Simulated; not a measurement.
# Rb_Al (+1) in a 72-atom cell of AlN (P6_3mc), part 2 of 2

How does the lattice of AlN (P6_3mc) respond to Rb_Al at charge +1, and which states lie at the filling edge? The model is a cell of 72 host atoms with 1 Al taken out and 1 Rb put in.

Plane-wave PAW DFT, r2SCAN; relaxation and single points of a defect supercell at fixed charge in a uniform background.

So far: Set-up; Geometry, r2SCAN.

## 2. Geometry, r2SCAN (continued)

Level of this step: plane-wave PAW DFT, r2SCAN; relaxation of all atoms of a defect supercell at fixed charge in a uniform background; PAW set soft_1.

Step by step:

| step | energy less that of the first step (eV) | largest force component (eV/Å) |
| --- | --- | --- |
| 1 | 0.0000 | 8.2519 |
| 2 | -5.7422 | 4.9490 |
| 3 | -8.6051 | 1.5740 |
| 4 | -9.2610 | 0.2623 |
| 5 | -9.2869 | 0.1721 |
| 6 | -9.2946 | 0.1047 |
| 7 | -9.2989 | 0.0689 |
| 8 | -9.2996 | 0.0213 |
| 9 | -9.2997 | 0.0412 |
| 10 | -9.2999 | 0.0070 |

The atoms that moved most (Å, from the sites as typed, ahead of the random displacement, the mean shift of all atoms taken out):

| atom | dx | dy | dz | length |
| --- | --- | --- | --- | --- |
| N40 | 0.014 | -0.009 | 0.566 | 0.566 |
| N11 | -0.397 | -0.229 | -0.186 | 0.495 |
| N43 | 0.001 | 0.458 | -0.187 | 0.495 |
| N35 | 0.284 | -0.164 | -0.131 | 0.353 |
| Rb34 | -0.118 | 0.069 | 0.107 | 0.174 |
| Al45 | 0.011 | 0.084 | 0.135 | 0.159 |
| Al13 | -0.068 | -0.052 | 0.134 | 0.159 |
| Al37 | 0.090 | -0.052 | 0.103 | 0.146 |

The largest force component ends at 0.0070 eV/Å, within the tolerance of 0.02 eV/Å. The energy fell by 9.30 eV, counted from the randomly displaced start.

Neighbours of Rb34 at the end:

| atom | distance (Å) |
| --- | --- |
| N43 | 2.358 |
| N11 | 2.359 |
| N40 | 2.363 |
| N35 | 2.405 |
| Al42 | 3.074 |
| Al10 | 3.075 |
| Al45 | 3.102 |
| Al13 | 3.102 |
| N36 | 3.132 |

## 3. Levels and charges at this geometry

Defect states can disperse in a cell of this size, so the energy is taken again at a 2×2×2 shifted mesh, on the relaxed structure. This run also reports how far each state near the gap is spread, and the spin density at the nuclei.

The sampling is now a 2×2×2 shifted mesh.

Contents of qp1_M1.point/input.yaml:

```yaml
crystal:
  checkpoint: "../qp1_M1.relax.run"
  host: checkpoint
total_charge: 1
basis:
  ecutwfc: 500
  xc_grid: 2
hamiltonian:
  xc: r2scan
  pseudopotentials: { kind: paw, paw: { folder: soft_1 } }
kpoints:
  mp_grid: { grid: [2, 2, 2], shift: [0.5, 0.5, 0.5] }
magnetization:
  spin_polarized: true
  initial_magnetization: 1
  spin_locking: { lock_magnetization: hard }
scf:
  occupations: { method: fermi_dirac, width: 0.01 }
  max_iter: 60
output:
  forces: true
  eigenvalues: true
  charged_corrections:
    epsilon: [4.49, 4.49, 4.72]
    static_epsilon: [8.15, 8.15, 9.65]
    defect_position: [0.444444, 0.555556, 0.499602]
  eigenstates: { localisation: true }
  populations: true
  efg: {}
checkpoint:
  read: "../qp1_M1.relax.run"
  write: "../qp1_M1.point.run"
  compress: false
  write_wavefunctions: false
  write_every: 100000
```

Run with:

```bash
$ dft run input.yaml --threads 4 --pin off --max-ram 15073MiB --backend cpu --events-out ev --progress --plain --runs-dir out
```

Numbers of over 12 decimals in the logs are rounded to 6 here.

Output:

```text
[...]
crystal.checkpoint: the structure is that of <dir>, a `relax` run, at its step 10: its result, under r2scan at a charge of 1 e; 72 atoms read, 0 with a starting moment; crystal.structure_sha256 for this input is
Rb: output.efg is read without spin–orbit coupling, which moves field gradients at and beside such atoms by some per cent and up to a factor of two; PAW files take it under magnetization.noncollinear and magnetization.spin_orbit
[...]
Crystal: 72 atoms, lattice volume = 748.907 Å³
Basis set: ecut = 500 eV, 18913 PW (Γ), exchange–correlation on 144×144×150 points (8 copies of the dense FFT grid, shifted against one another)
Bands: 219, of which v1, the nominal top of the filled ones, is band 147 counted from 1 (146 counted from 0)
Symmetry: 1 space group operations
[...]
k-points: 4 of 8 (time reversal used)
[...]
Stability of the state it starts from, as read at its close in the collinear treatment: not read, because the mixer in use, unlike msr1, does not test its closes by its own steps (another_mixer); its run was given moments
Starting moments: Σ|m| = 1 μB on 72 of 72 sites; this step starts from the density that it was given
[...]
SCF iter  12: F=-36160.229833 eV  HF=-36160.229833 eV  |F-HF|=3.31e-9  |Δ(HF+E_count)|=   1.15e-8  Δρ=7.27e-7 (↑6.16e-7 ↓7.27e-7)  dr2=6.84e-9  dr2_τ=9.79e-11  dr2_m=5.49e-10  M=1.000 μB ∫|m|=3.201 μB  ethr=2.13e-11  ⟨swp⟩=3.5  Hψ=4366  notcnv=0
SCF 1 converged in 12 iterations: F = -36160.229833 eV  dr2 = 6.84e-9
[...]
this state was not tested for a lower state beside it, because the mixer in use, unlike msr1, does not test its closes by its own steps (another_mixer; see scf.mixing.algorithm and scf.lower_state_search)
SCF converged after 12 iterations
Magnetization: 1.0000 μB (147.0000 up, 146.0000 down)
Absolute magnetization: 3.2061 μB (∫|ρ↑−ρ↓|, with the PAW one-centre terms)
[...]
Per-site moments (μB) at R_I (Å): [(-9.950375370257266e-5, 0.773313), (-0.000615008, 0.764044), (0.00262543, 0.770819), [... 69 left out ...]
Free energy (F): -36160.229833 eV
[...]
Internal energy: -36160.229833 eV  (E = F + TS)
E sigma→0 (E₀):  -36160.229833 eV
Fermi energy:    8.193942 (↑ 8.036836, ↓ 8.194438) eV
[...]
--- Forces (eV/Å), atoms counted from 1 ---
  atom   1  Al    -0.00445689    -0.02561750    -0.02494398
  atom   2  Al    -0.08910580     0.07645903    -0.05862106
  [... 8 atoms left out ...]
  atom  11  N      0.03188406    -0.02528512     0.05359135
  [... 14 atoms left out ...]
  atom  26  Al    -0.07581577    -0.11117847     0.02892746
  [... 6 atoms left out ...]
  atom  33  Al    -0.01086996     0.00356785    -0.17211258
  atom  34  Rb    -0.03880472     0.01561943    -0.09188892
  atom  35  N      0.11406570    -0.06572525     0.03088838
  atom  36  N     -0.01385318     0.00854549     0.02512104
  [... 3 atoms left out ...]
  atom  40  N     -0.02006360     0.01738653     0.05036600
  [... 2 atoms left out ...]
  atom  43  N      0.03617101    -0.00752952     0.05178446
  [... 14 atoms left out ...]
  atom  58  Al     0.05940353     0.12187877     0.03432966
  [... 7 atoms left out ...]
  atom  66  Al    -0.11057157     0.04018955    -0.05888864
  [... 6 atoms left out ...]
  max |Σ_I F_I| component: 2.34e-2 eV/Å
--- PAW observables at the nuclei: V_zz in 10²¹ V/m², potentials from the cell's mean, atoms counted from 1 ---
  [... 20 lines on atoms farther from the defect left out ...]
  atom  11  N  V_zz =    +7.683204   η = 0.0380   by run symmetry: allowed
            electrostatic potential = -516.528847 V   contact ρ = 1413.753522 e/Å³   contact ρ_s (e/Å³): all electrons +0.687626, valence +1.438756
  [... 28 lines on atoms farther from the defect left out ...]
  atom  26  Al V_zz =    -1.754750   η = 0.6795   by run symmetry: allowed
[...]
atom  33  Al V_zz =    +0.799864   η = 0.9068   by run symmetry: allowed
[...]
atom  34  Rb V_zz =    -4.581266   η = 0.2349   by run symmetry: allowed
[...]
atom  35  N  V_zz =    +0.692272   η = 0.2879   by run symmetry: allowed
[...]
atom  36  N  V_zz =    -0.263322   η = 0.7510   by run symmetry: allowed
[...]
atom  40  N  V_zz =    +8.556408   η = 0.0216   by run symmetry: allowed
[...]
atom  43  N  V_zz =    +7.689625   η = 0.0378   by run symmetry: allowed
[...]
atom  58  Al V_zz =    -1.756563   η = 0.6807   by run symmetry: allowed
[...]
atom  66  Al V_zz =    -1.521974   η = 0.3835   by run symmetry: allowed
[...]
F Makov-Payne    = n/a  (the rows are of the electrons' constant alone; dft place-levels tells what screens the charge)
[...]
--- Band table (eV; the first three rows and the last of 8) ---
[...]
[... further k-points left out ...]
--- Löwdin populations: 72 sites ---
  site symbol       q [e]    m [muB]
     0     Al      1.8490     0.0001
     1     Al      1.8836    -0.0181
  [... 8 atoms left out ...]
    10      N      5.8581     0.7255
  [... 14 atoms left out ...]
    25     Al      1.8829    -0.0084
  [... 6 atoms left out ...]
    32     Al      1.8723    -0.0035
    33     Rb      7.8492     0.0317
    34      N      6.0839     0.2272
    35      N      6.0475     0.0209
  [... 3 atoms left out ...]
    39      N      5.8240    -0.7655
  [... 2 atoms left out ...]
    42      N      5.8580     0.7260
  [... 14 atoms left out ...]
    57     Al      1.8829    -0.0084
  [... 7 atoms left out ...]
    65     Al      1.8836    -0.0181
  [... 6 atoms left out ...]
  spilling = 0.008420 (of n_electrons = 293.000000)
```

Wall time 3.8 min (4 threads of Arm Neoverse V1, shared host); peak memory 4.6 GiB; 15 min of CPU time.

Reading the cycles: dr2 is the Hartree energy of the density residual (eV), the measure of convergence; HF is the Harris–Foulkes estimate of the energy, which meets the free energy F at convergence.

Under r2SCAN at a 2×2×2 shifted mesh the largest force component on this structure is 0.17 eV/Å, so it isn't at rest in these settings.

From eigenstates.tsv, first k-point; energies on the run's zero. The participation number counts the atoms that a state is spread over, of 72; bands count from 0.

| spin | band | energy (eV) | occupation | participation | largest share on | share |
| --- | --- | --- | --- | --- | --- | --- |
| down | 140 | 6.642 | 1.00 | 35.2 | N60 | 0.07 |
| down | 141 | 6.721 | 1.00 | 37.3 | N44 | 0.05 |
| down | 142 | 6.791 | 1.00 | 36.8 | N35 | 0.06 |
| down | 143 | 6.817 | 1.00 | 32.3 | N35 | 0.07 |
| down | 144 | 6.886 | 1.00 | 40.3 | N35 | 0.05 |
| down | 145 | 7.922 | 1.00 | 3.6 | N35 | 0.51 |
| down | 146 | 8.687 | 0.00 | 5.4 | N11 | 0.29 |
| down | 147 | 8.806 | 0.00 | 5.3 | N43 | 0.29 |
| down | 148 | 13.027 | 0.00 | 58.6 | Al37 | 0.03 |
| down | 149 | 13.071 | 0.00 | 50.6 | Al53 | 0.05 |
| down | 150 | 13.203 | 0.00 | 55.0 | Al45 | 0.04 |
| up | 141 | 6.672 | 1.00 | 33.0 | N11 | 0.08 |
| up | 142 | 6.710 | 1.00 | 34.5 | N44 | 0.06 |
| up | 143 | 6.761 | 1.00 | 34.1 | N43 | 0.07 |
| up | 144 | 6.825 | 1.00 | 27.0 | N11 | 0.11 |
| up | 145 | 6.865 | 1.00 | 34.6 | N43 | 0.07 |
| up | 146 | 7.584 | 1.00 | 3.1 | N35 | 0.56 |
| up | 147 | 8.528 | 0.00 | 2.8 | N40 | 0.58 |
| up | 148 | 13.016 | 0.00 | 59.2 | Al18 | 0.03 |
| up | 149 | 13.046 | 0.00 | 53.4 | Al53 | 0.04 |
| up | 150 | 13.199 | 0.00 | 54.8 | Al45 | 0.04 |
| up | 151 | 13.259 | 0.00 | 57.6 | Al13 | 0.03 |

Under r2SCAN at the first k-point of a 2×2×2 shifted mesh, the highest filled state is spin down, spread over 4 of 72 atoms, and the lowest empty one, 0.61 eV above it, is spin up, spread over 3 of 72 atoms.

Valence electrons by atom (Löwdin), nearest atoms first, with the excess over far atoms of the same element, which can also hold differences between inequivalent host sites (the log counts sites from 0):

| atom | distance from the centre (Å) | electrons | excess |
| --- | --- | --- | --- |
| Rb34 | 0.17 | 7.849 | - |
| N35 | 2.24 | 6.084 | 0.023 |
| N43 | 2.38 | 5.858 | -0.203 |
| N11 | 2.38 | 5.858 | -0.203 |
| N40 | 2.47 | 5.824 | -0.237 |
| N36 | 3.02 | 6.047 | -0.013 |
| Al33 | 3.13 | 1.872 | 0.022 |
| Al58 | 3.13 | 1.883 | 0.032 |

The largest moments in the atoms' spheres: N40 -0.54, N43 0.50, N11 0.50, N35 0.15, N51 0.08, N59 0.07 μB.

From the caveats of place-levels on the r2SCAN run of this state at a 2×2×2 shifted mesh, each cut to its opening words:

- charge +1 (1 μB): it parts from the run at its places by a charge that spreads by about 1.9 Å along one vector (1.7 Å or more is wide), by its potential at epsilon [4.49, 4.49, [...]
- charge +1 (1 μB): its alignment with the host at atomic sites is doubtful: the mean over the far sites moves by -0.0627 eV from their farther parts to their nearer, more than [...]
- charge +1 (1 μB): the far atoms show a dipole or second moment of the defect's charge, for which the correction takes or leaves out 0.069 eV: further moments aren't read, and [...]
- charge +1 (1 μB): its displacements don't fall off away from the defect: farther atoms stand 0.029 Å off the host's places
- charge +1 (1 μB): flagged: stability check not made

## 4. Results

```
charge                                                                 : +1
total moment                                                           : 1.00 μB, locked in the input
energy gained in the first finished relaxation of this state as set up : 9.30 eV, from the randomly displaced start
largest displacement from the ideal sites                              : 0.57 Å
neighbours of Rb34                                                     : N 2.36, N 2.36, N 2.36, N 2.40, Al 3.07, Al 3.08, Al 3.10, Al 3.10, N 3.13 Å
correction by place-levels, image charge and alignment (r2SCAN)        : 0.42 eV
move of Rb34 off its site                                              : 0.17 Å
highest filled state at the first k-point                              : spin down, spread over 4 of 72 atoms
lowest empty state at the first k-point                                : 0.61 eV above it, spin up, spread over 3 of 72 atoms
largest moment in an atom's sphere                                     : -0.54 μB on N40; 2 others come within a tenth of that
```

At charge +1 the cell relaxes by 9.30 eV from its start (a figure that depends in part on that start) in its first finished relaxation; after the last one (r2SCAN) atoms stand up to 0.57 Å from the ideal sites; at the first k-point the highest filled state is spread over 4 of 72 atoms and the lowest empty one lies 0.61 eV above it. place-levels (r2SCAN) holds charge +1 at 3 μB (lowest) and 1 μB (0.01 eV over the lowest), and puts (+1/0) at 0.72 eV above the valence top, with a gap of 4.88 eV. The energy fell by 9.300 eV from the randomly displaced start; against the sites as typed, N40 ends farthest off, by 0.57 Å, once the mean shift is taken out. What this leaves open: r2SCAN makes the gap too small and tends to spread out bound carriers; force components of up to 0.17 eV/Å remain in a run at the final settings.

[Logs are printed without paths, hosts, clocks, repeated set-up lines and the standing remarks that a program may print on its own settings, such as how far it seeks lower states.]

[Hosts, paths, dates, database ids (printed as entryN), source tags and the programs' standing remarks are cut or masked in the printed files.]

[A defect's name tells the site on which it was built; relaxed atoms can leave that site.]

[For some hosts the program warned that the k-mesh of the response run may be too coarse for force constants and the static dielectric constant; such warnings are not shown here.]
